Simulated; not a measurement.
# λ, α²F and ρ(T) of VSe2 (P-3m1)

The plan: relax VSe2 (P-3m1), check its phonons, and, if the lattice is stable, compute its Eliashberg function and ρ(T).

Main program and level: unnamed code; DFT PBEsol, scalar-relativistic, plane waves, PAW.

Experimental background.

“Transport and Magnetic Properties of FexVse2 (x = 0 - 0.33)” (2008, arxiv:0808.1333) reports for VSe2, 1T hexagonal, by powder XRD (polycrystalline, solid state reaction): lattice constant a 3.356 Å [printed cell volume (68.75) does not match the listed a and c]; lattice constant c 6.104 Å [printed cell volume (68.75) does not match the listed a and c].

“Two Phonon Interactions and Charge Density Wave in Single Crystalline VSe2 Probed by Raman Spectroscopy” (2019, arxiv:1912.05802) reports for VSe2, 1T trigonal, by micro-Raman, 532 nm (single crystal grown by chemical vapour transport, 300 K): Raman mode (A1g, undistorted phase) about 206 cm⁻¹ [slight V self-intercalation].

For VSe2 (several co-aligned crystals with interlayer V ions; possible Kondo enhancement), “Signatures of the Kondo effect in VSe2” (2017, pmc:5591204) gives, by relaxation calorimetry: Sommerfeld coefficient γ (from high-temperature part of zero-field C/T versus T^2 below 10 K) 28.3 ± 0.2 mJ/(mol K²).

Most raw output is cut from this account.

### 1. The structure

The structure is trigonal, space group P-3m1 (No. 164). Conventional cell: a = 3.355 Å, b = 3.355 Å, c = 6.134 Å, α = 90.00°, β = 90.00°, γ = 120.00°. V has 6 Se at 2.47 Å nearest. Se has 3 V at 2.47 Å nearest. Farther neighbours and most contacts between anions are not listed.

### 2. Relaxing cell and atoms

Lattice constant and positions set the bands and the force constants, so the cell is relaxed first.

input.yaml reads:

```yaml
crystal:
  lattice:
    - [3.355, 0.0, 0.0]
    - [-1.6775, 2.9055152297, 0.0]
    - [0.0, 0.0, 6.134]
  atoms:
    - { symbol: V, position: [0.0, 0.0, 0.0], spin: 0.59 }
    - { symbol: Se, position: [0.3333333333, 0.6666666667, 0.25] }
    - { symbol: Se, position: [0.6666666667, 0.3333333333, 0.75] }
kpoints:
  mp_grid: { grid: [12, 12, 6] }
hamiltonian:
  xc: pbesol
scf:
  occupations: { method: gaussian, width: 0.1 }
output:
  forces: true
  stress: true
  eigenvalues: true
  populations: true
  write_density: true
  write_potential: true
  elf: true
  volumetric_format: npy
magnetization:
  spin_polarized: true
relax:
  adjacent_minimum: "off"
  f_tol: 0.005
  max_steps: 80
  cell: { stress_tol: 0.05 }
```

Started as:

```console
$ dft run input.yaml --threads 8 --pin off --max-ram 16384MiB --backend cpu --events-out ev --progress --plain --runs-dir out
```

Run time: 18 s. Hardware: 8 threads of Arm Neoverse V2, shared host; peak memory 0.64 GiB; 2.2 min of CPU time.

Step by step:

| step | energy less that of the first step (eV) | largest force component (eV/Å) | pressure (GPa) | volume (Å³) |
| --- | --- | --- | --- | --- |
| 1 | 0.0000 | 0.1285 | -1.81 | 59.79 |
| 2 | 0.0160 | 0.5413 | 0.64 | 54.35 |
| 3 | -0.0308 | 0.0123 | -0.36 | 57.55 |
| 4 | -0.0315 | 0.0427 | 0.35 | 57.07 |
| 5 | -0.0317 | 0.0004 | 0.02 | 57.24 |
| 6* | -0.0313 | 0.0006 | 0.02 | 57.24 |

Relaxation steps marked * repeat the geometry before them on a plane-wave basis chosen anew for their cell, so energy and pressure can jump there. Relaxation step 2 was tried and not accepted.

The run keeps the 12 symmetry operations that it works with, so distortions that break them were not tested.

| conventional cell, symmetrised | before | after | change |
| --- | --- | --- | --- |
| a (Å) | 3.355 | 3.278 | -2.3 % |
| b (Å) | 3.355 | 3.278 | -2.3 % |
| c (Å) | 6.134 | 6.152 | +0.3 % |
| volume (Å³/atom) | 19.93 | 19.08 | -4.3 % |

The atoms that moved most (Å, as changes of fractional coordinates times the final cell):

| atom | dx | dy | dz | length |
| --- | --- | --- | --- | --- |
| Se2 | 0.000 | 0.000 | 0.031 | 0.031 |
| Se3 | 0.000 | 0.000 | -0.031 | 0.031 |

The relaxed structure:

```
V Se
1.0
     3.27761    0.00000    0.00000
    -1.63881    2.83849    0.00000
     0.00000    0.00000    6.15200
V Se
1 2
Cartesian
  0.0000 0.0000 0.0000
  0.0000 1.8923 1.5692
  1.6388 0.9462 4.5828
```

This step gave:

| Quantity | Value |
| --- | --- |
| magnetization | 0.2823 μB |
| absolute magnetization | 0.3508 μB |
| site moments | 0.2589, -0.009810, -0.009810 μB |
| pressure | 0.01548 GPa |
| volume per atom | 19.08 Å³ |
| metallic on mesh | yes |
| gap on the k-mesh | 0 eV |

Spin density in the ac plane at fractional y = 0.000, with atoms of V within 0.2 Å of it.

Ten even steps from '0' (0.00 e/Å³) to '9' (0.35 e/Å³), each cell a mean:
```
76310000000000136
43210000000000123
21100000000000011
00000000000000000
00000000000000000
00000000000000000
00000000000000000
00000000000000000
00000000000000000
00000000000000000
00000000000000000
00000000000000000
00000000000000000
00000000000000000
00000000000000000
00000000000000000
00000000000000000
00000000000000000
00000000000000000
00000000000000000
11000000000000001
33110000000000113
75310000000000135
98421000000001248
```
Columns run along a (3.3 Å), rows up along c (6.2 Å). Atoms in or near the plane, at fractional coordinates: V at (0.00, 0.00).

Electrostatic potential energy in the ac plane at fractional y = 0.000, with atoms of V within 0.2 Å of it. With pseudopotentials it is smooth inside the atoms' cores, unlike the true potential.

Values in eV, 24 rows by 14 columns, each cell a mean:
```
-14 -17 -20 -15   0   9  12  12  12   8  -3 -16 -20 -16
-19 -20 -17  -8   5  10  12  12  11   9   3 -10 -18 -20
-16 -13  -6   2   8  10  11  11  11  10   7   1  -8 -14
  2   3   6   9  10   9   8   7   8   9   9   8   6   3
 10  11  11  11  10   7   3   2   4   8  10  11  11  11
 13  13  13  12   9   5   1  -1   1   6  10  12  13  13
 15  14  14  12  10   6   2   0   2   7  11  13  14  14
 15  15  14  13  12   9   7   6   7  10  12  14  15  15
 16  15  15  14  13  12  11  10  11  12  13  14  15  15
 16  16  15  15  14  14  13  13  13  14  15  15  15  16
 16  16  16  16  15  15  15  15  15  15  15  16  16  16
 16  16  16  16  16  15  15  15  15  15  16  16  16  16
 16  16  16  16  15  15  15  15  15  15  15  16  16  16
 16  16  16  15  15  14  14  14  14  14  15  15  16  16
 16  15  15  14  13  12  11  11  11  12  14  15  15  16
 15  15  15  14  12  10   7   7   8  10  12  14  15  15
 15  15  14  13  10   7   3   1   3   8  11  13  14  15
 14  14  13  12  10   5   0  -1   1   6  10  12  13  14
 11  11  11  11  10   6   3   1   3   7  10  11  11  11
  5   6   8   9  10   9   7   6   7   9  10   9   8   6
-12  -9  -2   5   9  10  10  10  10  10   8   4  -4 -10
-20 -20 -16  -6   5  10  12  12  11   9   4  -8 -17 -20
-15 -18 -20 -14   1   9  12  12  12   8  -2 -15 -20 -17
-10 -15 -20 -17  -2   9  12  13  11   7  -5 -18 -19 -13
```
Columns run along a (3.3 Å; values clipped at the 3rd and 97th percentile), rows up along c (6.2 Å). Atoms in or near the plane, at fractional coordinates: V at (0.00, 0.00).

ELF in the ac plane at fractional y = 0.000, with atoms of V within 0.2 Å of it. It is the smooth field of the valence electrons, not physical close to the nuclei.

Ten even steps from '0' (0.01) to '9' (0.76), each cell a mean:
```
99983113443113899
98752135665312578
54322367887632234
11124688888864211
11246899999986421
22357899999987532
12246899999986421
11135789999875311
00124678998764210
00012356666532100
00000112222110000
00000000110000000
00000111221110000
00001345555431000
00123578888753210
01135789999875311
11246899999986421
22357899999987532
11246899999986421
11135788998875311
33222467887642223
88742235665322478
99973123443213799
89984112332114899
```
Columns run along a (3.3 Å), rows up along c (6.2 Å). Atoms in or near the plane, at fractional coordinates: V at (0.00, 0.00).

The largest force is now 5.8e-4 eV/Å and the largest stress component 0.048 GPa.

### 3. Relaxing tightly for phonons

Residual forces and stress shift phonon frequencies, so the cell is relaxed again, with tight thresholds and the mesh and smearing of this input.

input.yaml reads:

```yaml
crystal:
  lattice:
    - [3.2776109474, 0.0, 0.0]
    - [-1.6388054737, 2.8384943441, 0.0]
    - [0.0, 0.0, 6.1520032869]
  atoms:
    - { symbol: V, position: [0.0, 0.0, 0.0], spin: 0.28 }
    - { symbol: Se, position: [0.3333333333, 0.6666666667, 0.2550793846] }
    - { symbol: Se, position: [0.6666666667, 0.3333333333, 0.7449206154] }
kpoints:
  mp_grid: { grid: [9, 9, 5] }
hamiltonian:
  xc: pbesol
scf:
  occupations: { method: gaussian, width: 0.15 }
output:
  forces: true
  stress: true
  eigenvalues: true
  populations: true
magnetization:
  spin_polarized: true
relax:
  adjacent_minimum: "off"
  f_tol: 0.001
  max_steps: 60
  cell: { stress_tol: 0.01 }
```

Wall time 8.3 s (8 threads); peak memory 0.54 GiB.

Little changed from the start: no atom moved by 0.005 Å and no cell edge by 0.1 %.

Numbers from this step:

| Item | Value |
| --- | --- |
| pressure | -0.001292 GPa |
| volume per atom | 19.03 Å³ |

The largest force is now 2.0e-4 eV/Å and the largest stress component 0.0013 GPa, small enough for phonons.

### 4. Lattice stability: q 2×2×1, k 6×6×3

Before any scattering is computed, the phonons show whether the structure is a minimum.

input.yaml reads:

```yaml
crystal:
  lattice:
    - [3.2743719108, 0.0, 0.0]
    - [-1.6371859554, 2.8356892562, 0.0]
    - [0.0, 0.0, 6.1500893874]
  atoms:
    - { symbol: V, position: [0.0, 0.0, 0.0] }
    - { symbol: Se, position: [0.3333333333, 0.6666666667, 0.2553785489] }
    - { symbol: Se, position: [0.6666666667, 0.3333333333, 0.7446214511] }
kpoints:
  mp_grid: { grid: [6, 6, 3] }
hamiltonian:
  xc: pbesol
scf:
  occupations: { method: methfessel_paxton, width: 0.2 }
output:
  eigenvalues: true
phonons:
  method: dfpt
  qmesh: [2, 2, 1]
  temperatures: { t_max: 1000, t_step: 50 }
  qpath:
    path:
      - [[0.0, 0.0, 0.0], [0.5, 0.0, 0.0], [0.33333333, 0.33333333, 0.0], [0.0, 0.0, 0.0], [0.0, 0.0, 0.5], [0.5, 0.0, 0.5], [0.33333333, 0.33333333, 0.5], [0.0, 0.0, 0.5]]
      - [[0.5, 0.0, 0.5], [0.5, 0.0, 0.0]]
      - [[0.33333333, 0.33333333, 0.5], [0.33333333, 0.33333333, 0.0]]
    npoints: 10
```

Elapsed: 8 s, on 8 threads; peak memory 0.63 GiB; 53 s of CPU time.

Numbers from this step:

```yaml
zero_point_energy: 0.1011 eV/cell
share_of_imaginary_modes_in_the_plain_interpolation_between_solved_wavevectors: 0
highest_frequency_solved_or_plainly_interpolated: 374.9 cm⁻¹
debye_temperature_second_moment: 357 K
```

Solved on the 2×2×1 mesh alone; all other wavevectors are interpolated, and an axis with one point has no dispersion of its own. The phonon branches at the labelled points (cm⁻¹):

| point | branch 1 | branch 2 | branch 3 | branch 4 | branch 5 | branch 6 | branch 7 | branch 8 | branch 9 |
| --- | --- | --- | --- | --- | --- | --- | --- | --- | --- |
| Γ | 0 | 0 | 0 | 148 | 148 | 212 | 212 | 218 | 370 |
| halfway | 77 | 97 | 131 | 146 | 171 | 186 | 199 | 250 | 328 |
| M | 128 | 129 | 141 | 157 | 180 | 188 | 208 | 251 | 294 |
| halfway | 126 | 139 | 140 | 164 | 169 | 198 | 218 | 250 | 282 |
| K | 128 | 138 | 138 | 179 | 179 | 182 | 246 | 246 | 260 |
| halfway | 84 | 118 | 135 | 151 | 171 | 180 | 204 | 254 | 317 |
| Γ | 0 | 0 | 0 | 148 | 148 | 212 | 212 | 218 | 370 |
| halfway | 50 | 50 | 65 | 133 | 133 | 203 | 216 | 216 | 372 |
| A | 88 | 88 | 102 | 105 | 105 | 183 | 219 | 219 | 375 |
| halfway | 107 | 112 | 126 | 131 | 169 | 176 | 202 | 245 | 332 |
| L | 129 | 139 | 145 | 152 | 183 | 185 | 196 | 254 | 295 |
| halfway | 125 | 138 | 142 | 169 | 172 | 190 | 217 | 251 | 282 |
| H | 131 | 134 | 134 | 179 | 184 | 184 | 245 | 245 | 260 |
| halfway | 106 | 124 | 126 | 146 | 173 | 175 | 203 | 249 | 320 |
| A | 88 | 88 | 102 | 105 | 105 | 183 | 219 | 219 | 375 |
| jump to L | 129 | 139 | 145 | 152 | 183 | 185 | 196 | 254 | 295 |
| halfway | 130 | 132 | 144 | 152 | 182 | 189 | 200 | 252 | 294 |
| M | 128 | 129 | 141 | 157 | 180 | 188 | 208 | 251 | 294 |
| jump to H | 131 | 134 | 134 | 179 | 184 | 184 | 245 | 245 | 260 |
| halfway | 130 | 136 | 136 | 180 | 181 | 181 | 245 | 245 | 260 |
| K | 128 | 138 | 138 | 179 | 179 | 182 | 246 | 246 | 260 |

Lowest modes at the softest wavevector of the mesh. Modes at q = (0.500, 0.000, 0.000), with each element's share of the kinetic energy:

| mode | frequency (cm⁻¹) | V % | Se % |
| --- | --- | --- | --- |
| 1 | 128.0 | 26 | 74 |
| 2 | 129.1 | 16 | 84 |
| 3 | 140.7 | 42 | 58 |
| 4 | 157.1 | 0 | 100 |
| 5 | 180.0 | 84 | 16 |
| 6 | 187.5 | 0 | 100 |

Displacements in mode 1 (128.0 cm⁻¹), the largest set to 1, in the home cell:
```
V1   0.65  0.38  0.95
Se2  0.51  0.30  1.00
Se3 -0.51 -0.30 -1.00
```

Displacements in mode 2 (129.1 cm⁻¹), the largest set to 1, in the home cell:
```
V1  -0.45  0.77  0.00
Se2 -0.58  1.00  0.00
Se3  0.58 -1.00  0.00
```

Among the solved wavevectors the lowest mode, translations apart, is 128 cm⁻¹, so these are real on this k mesh.

### 5. Coupling and resistivity: q 2×2×1, k 6×6×3, scattering 8×8×8

The cheapest meshes give a first estimate and the cost of a run.

Edit input.yaml of step 4 so:

```diff
@@ -27 +27,6 @@
     npoints: 10
+  electrical_resistivity:
+    mesh: [8, 8, 8]
+    temperatures: [20.0, 50.0, 80.0, 100.0, 150.0, 200.0, 273.0, 300.0, 400.0, 500.0, 600.0, 800.0]
+  superconductivity: { mesh: [8, 8, 8], eliashberg_equations: false }
+  electron_occupations: "off"
```

It took 22 s on 8 threads; peak memory 0.7 GiB; 2.4 min of CPU time.

This step gave:

* resistivity at 300 K: 85.99 μΩ cm, mean of the axes
* coupling constant λ: 0.6216
* density of states at the Fermi level: 1.193 states/eV a spin and cell
* log mean phonon energy ħω_log: 20.36 meV
* transport coupling constant λ_tr: 0.9325, 0.9325, 0.6363 (xx, yy, zz)
* Drude plasma energy: 3.774, 3.774, 2.458 eV (xx, yy, zz)
* resistivity times mean free path: 12.43, 12.43, 24.26 × 10⁻¹⁶ Ω m² (xx, yy, zz)
* second-moment phonon energy ħω₂: 22.53 meV

Resistivity, by row:

| T (K) | ρ_xx (μΩ cm) | ρ_yy | ρ_zz | ρ by Ziman's lowest order, mean | ρ by relaxation times, mean | within 2 % of the coarser mesh |
| --- | --- | --- | --- | --- | --- | --- |
| 20 | 0.01285 | 0.01285 | 0.03505 | 0.04995 | 0.02482 | no |
| 50 | 1.671 | 1.671 | 3.203 | 3.565 | 2.141 | no |
| 80 | 7.849 | 7.849 | 13.13 | 12.34 | 8.839 | no |
| 100 | 13.41 | 13.41 | 21.82 | 19.33 | 14.64 | no |
| 150 | 28.16 | 28.16 | 45.59 | 37.63 | 30.17 | no |
| 200 | 42.55 | 42.55 | 69.71 | 55.96 | 45.64 | no |
| 273 | 62.9 | 62.9 | 104.6 | 82.44 | 67.87 | no |
| 300 | 70.28 | 70.28 | 117.4 | 92.16 | 76 | no |
| 400 | 97.07 | 97.07 | 164.7 | 127.9 | 105.8 | no |
| 500 | 123.2 | 123.2 | 211.9 | 163.4 | 135.2 | no |
| 600 | 148.6 | 148.6 | 259.1 | 198.7 | 164.3 | no |
| 800 | 198 | 198 | 353.5 | 269.1 | 221.4 | no |

By its own test the run is not converged in the mesh. λ = 0.622 and 86.0 μΩ cm at 300 K. The run's own test puts 74 % between its two finest meshes on the component of the resistivity at 300 K that moves most, so it is not converged. By the run's own test λ moves by 19 % between its two finest scattering meshes.

### 6. Coupling and resistivity: q 3×3×1, k 9×9×4, scattering 12×12×8

The next rung changes the q mesh, which sets the reach of the force constants and couplings; the k mesh of the density and its response; the scattering mesh, which samples the Fermi surface.

input.yaml, the sections that differ from step 5:

```yaml
kpoints:
  mp_grid: { grid: [9, 9, 4] }
phonons:
  method: dfpt
  qmesh: [3, 3, 1]
  temperatures: { t_max: 1000, t_step: 50 }
  qpath:
    path:
      - [[0.0, 0.0, 0.0], [0.5, 0.0, 0.0], [0.33333333, 0.33333333, 0.0], [0.0, 0.0, 0.0], [0.0, 0.0, 0.5], [0.5, 0.0, 0.5], [0.33333333, 0.33333333, 0.5], [0.0, 0.0, 0.5]]
      - [[0.5, 0.0, 0.5], [0.5, 0.0, 0.0]]
      - [[0.33333333, 0.33333333, 0.5], [0.33333333, 0.33333333, 0.0]]
    npoints: 10
  electrical_resistivity:
    mesh: [12, 12, 8]
    temperatures: [20.0, 50.0, 80.0, 100.0, 150.0, 200.0, 273.0, 300.0, 400.0, 500.0, 600.0, 800.0]
  superconductivity: { mesh: [12, 12, 8] }
# crystal, hamiltonian, scf, output: as in step 5
```

Elapsed: 68 s, on 8 threads; peak memory 1.1 GiB; 8.2 min of CPU time.

This step gave:

```yaml
zero_point_energy: 0.09545 eV/cell
highest_frequency_solved_or_plainly_interpolated: 371.9 cm⁻¹
debye_temperature_second_moment: 345 K
resistivity_at_300_k: 155.2 μΩ cm, mean of the axes
coupling_constant_lambda: 1.34
density_of_states_at_the_fermi_level: 1.257 states/eV a spin and cell
log_mean_phonon_energy_omega_log: 8.976 meV
transport_coupling_constant_lambda_tr: 2.067, 2.067, 1.29 (xx, yy, zz)
drude_plasma_energy: 4.185, 4.185, 2.339 eV (xx, yy, zz)
resistivity_times_mean_free_path: 10.62, 10.62, 26.69 × 10⁻¹⁶ Ω m² (xx, yy, zz)
second_moment_phonon_energy_omega: 14.57 meV
```

Resistivity, by row:

| T (K) | ρ_xx (μΩ cm) | ρ_yy | ρ_zz | ρ by Ziman's lowest order, mean | ρ by relaxation times, mean | within 2 % of the coarser mesh |
| --- | --- | --- | --- | --- | --- | --- |
| 20 | 1.128 | 1.128 | 1.614 | 2.965 | 1.358 | no |
| 50 | 10.84 | 10.84 | 15.92 | 19.08 | 11.52 | no |
| 80 | 23.64 | 23.64 | 37.5 | 38.63 | 25.58 | no |
| 100 | 32.56 | 32.56 | 53.65 | 52.17 | 35.69 | no |
| 150 | 54.83 | 54.83 | 96.02 | 86.27 | 61.48 | no |
| 200 | 76.78 | 76.78 | 138.9 | 120.4 | 87.19 | no |
| 273 | 108.5 | 108.5 | 201.7 | 170.4 | 124.7 | no |
| 300 | 120.2 | 120.2 | 225 | 189 | 138.5 | no |
| 400 | 163.6 | 163.6 | 312.8 | 258.8 | 190.4 | no |
| 500 | 207.1 | 207.1 | 403.3 | 330.4 | 243.1 | no |
| 600 | 250.9 | 250.9 | 497 | 404.1 | 296.9 | no |
| 800 | 340.2 | 340.2 | 694.4 | 558.6 | 408.5 | no |

By its own test the run is not converged in the mesh. λ = 1.34 and 155 μΩ cm at 300 K, against 0.622 and 86.0 in the run with q 2×2×1, k 6×6×3, scattering 8×8×8 (+115.6 % and +80.5 %). N(E_F) moves by +5.4 % and the coupling-weighted phonon energy by -35.3 %; λ goes as N/ω², which would give +152.0 % if the matrix elements stayed. The run's own test puts 150 % between its two finest meshes on the component of the resistivity at 300 K that moves most, more than that change. By the run's own test λ moves by 29 % between its two finest scattering meshes.

[end of part 1 of 2]

[Logs are printed without paths, hosts, clocks, repeated set-up lines and the standing remarks that a program may print on its own settings, such as how far it seeks lower states.]

[Hosts, paths, dates, database ids (printed as entryN), source tags and the programs' standing remarks are cut or masked in the printed files.]
